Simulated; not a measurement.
# V3Pt: spin Hall conductivity from Wannier functions

How well does V3Pt turn a charge current into a spin current?

Calculated with an electronic-structure code; LDA, plane waves, spinors with spin–orbit coupling; Wannier interpolation.

### 1. The starting structure

Symmetry: Pm-3m, No. 221, cubic system. Conventional cell: a = 3.918 Å, b = 3.918 Å, c = 3.918 Å, α = 90.00°, β = 90.00°, γ = 90.00°. V has 4 Pt at 2.77 Å and 8 V at 2.77 Å nearest. Pt has 12 V at 2.77 Å nearest. Farther neighbours are not listed.

The cell is taken from the Crystallography Open Database. 

### 2. The state with spin–orbit coupling

Anomalous and spin Hall currents need spin–orbit coupling here, so the states are spinors from the start. The run fixes the density and the energy scale for the windows of the Wannier step. With the coupling on, the direction of the moments lowers the symmetry and decides which components may be finite. A path through the zone is solved too, as a test for the model.

Starting order: parallel moments, majority spin along (0.00, 0.00, 1.00).

Contents of input.yaml:

```yaml
crystal:
  lattice:
    - [3.918, 0.0, 0.0]
    - [0.0, 3.918, 0.0]
    - [0.0, 0.0, 3.918]
  atoms:
    - { symbol: V, position: [0.0, 0.5, 0.5], spin: 1.5, spin_axis: [0.0, 0.0, 1.0] }
    - { symbol: V, position: [0.5, 0.0, 0.5], spin: 1.5, spin_axis: [0.0, 0.0, 1.0] }
    - { symbol: V, position: [0.5, 0.5, 0.0], spin: 1.5, spin_axis: [0.0, 0.0, 1.0] }
    - { symbol: Pt, position: [0.0, 0.0, 0.0], spin: 0.6, spin_axis: [0.0, 0.0, 1.0] }
kpoints:
  mp_grid: { grid: [6, 6, 6] }
  band_path:
    path:
      - [0.0, 0.0, 0.0]
      - [0.0, 0.5, 0.0]
      - [0.5, 0.5, 0.0]
      - [0.0, 0.0, 0.0]
      - [0.5, 0.5, 0.5]
      - [0.0, 0.5, 0.0]
    npoints: 15
scf:
  occupations: { method: fermi_dirac, width: 0.05 }
  n_extra_bands: 49
  max_iter: 120
hamiltonian:
  xc: lda
  pseudopotentials: { kind: nc_fr }
magnetization:
  noncollinear: true
  spin_orbit: true
basis:
  ecutwfc: 910.0
output:
  write_bands: true
  eigenvalues: true
checkpoint:
  write: ck
```

Launch:

```console
$ dft run input.yaml --threads 2 --pin off --max-ram 5120MiB --backend cpu --events-out ev --progress --plain --runs-dir out
```

The program printed:

```text
Error: no pseudopotential record for V at <dir> Nothing was run.
  By this build's list the table `kind: nc_fr`, `accuracy: standard` of `hamiltonian.pseudopotentials` has no V in this build's library.
Fix: name a record of your own for V alone.
  For LDA this build's library has no other record for V that a `kind: nc_fr` deck can take. What follows is what a deck of another `kind` or functional would find; either is another calculation.
  For LDA it has V in tables that a scalar-relativistic kind selects in `hamiltonian.pseudopotentials`:
    kind: nc       accuracy: standard or stringent
    kind: paw      source: jth
  For PBE (`xc_functional: pbe` under `hamiltonian.pseudopotentials`) it has V under
    kind: nc_fr    accuracy: standard or stringent
    kind: paw_fr   source: dft (records made by j only under `magnetization.spin_orbit: true`) (the limits of `source: dft`: that key's Limitations)
  For PBEsol (`xc_functional: pbesol` under `hamiltonian.pseudopotentials`) it has V under
    kind: nc_fr    accuracy: standard or stringent
  To change V alone, name a record of the deck's `kind` under `hamiltonian.pseudopotentials.paw`, as `V: <path>` (`python -m dft.pseudopotential add <file.upf> <file.paw>` makes one from a UPF file).
  `python` is the interpreter of the environment that holds the engine's wheel, or a checkout's `.venv/bin/python`.
```

Run time: 0.03 s. Hardware: 2 threads of Arm Neoverse V2, shared host; peak memory 0.064 GiB.

The run ended with an error.

The program's message: “Error: no pseudopotential record for V at <dir> Nothing was run.”

### 3. What came out

```
Hall conductivities : none obtained
```

In words: The self-consistent run ended with an error, so no Wannier model was built.

[Logs and program files are shortened in this print: banners, set-up blocks, solver, clock and traceback lines can be left out without a mark of their own.]

[Logs are printed without paths, hosts, clocks, repeated set-up lines and the standing remarks that a program may print on its own settings, such as how far it seeks lower states.]

[Hosts, paths, dates, database ids (printed as entryN), source tags and the programs' standing remarks are cut or masked in the printed files.]

[Where a cell is said to come from a database of computed structures, the database is the Materials Project.]

[Lattice constants of own cells that a recipe calls measured were typed without a cited source.]
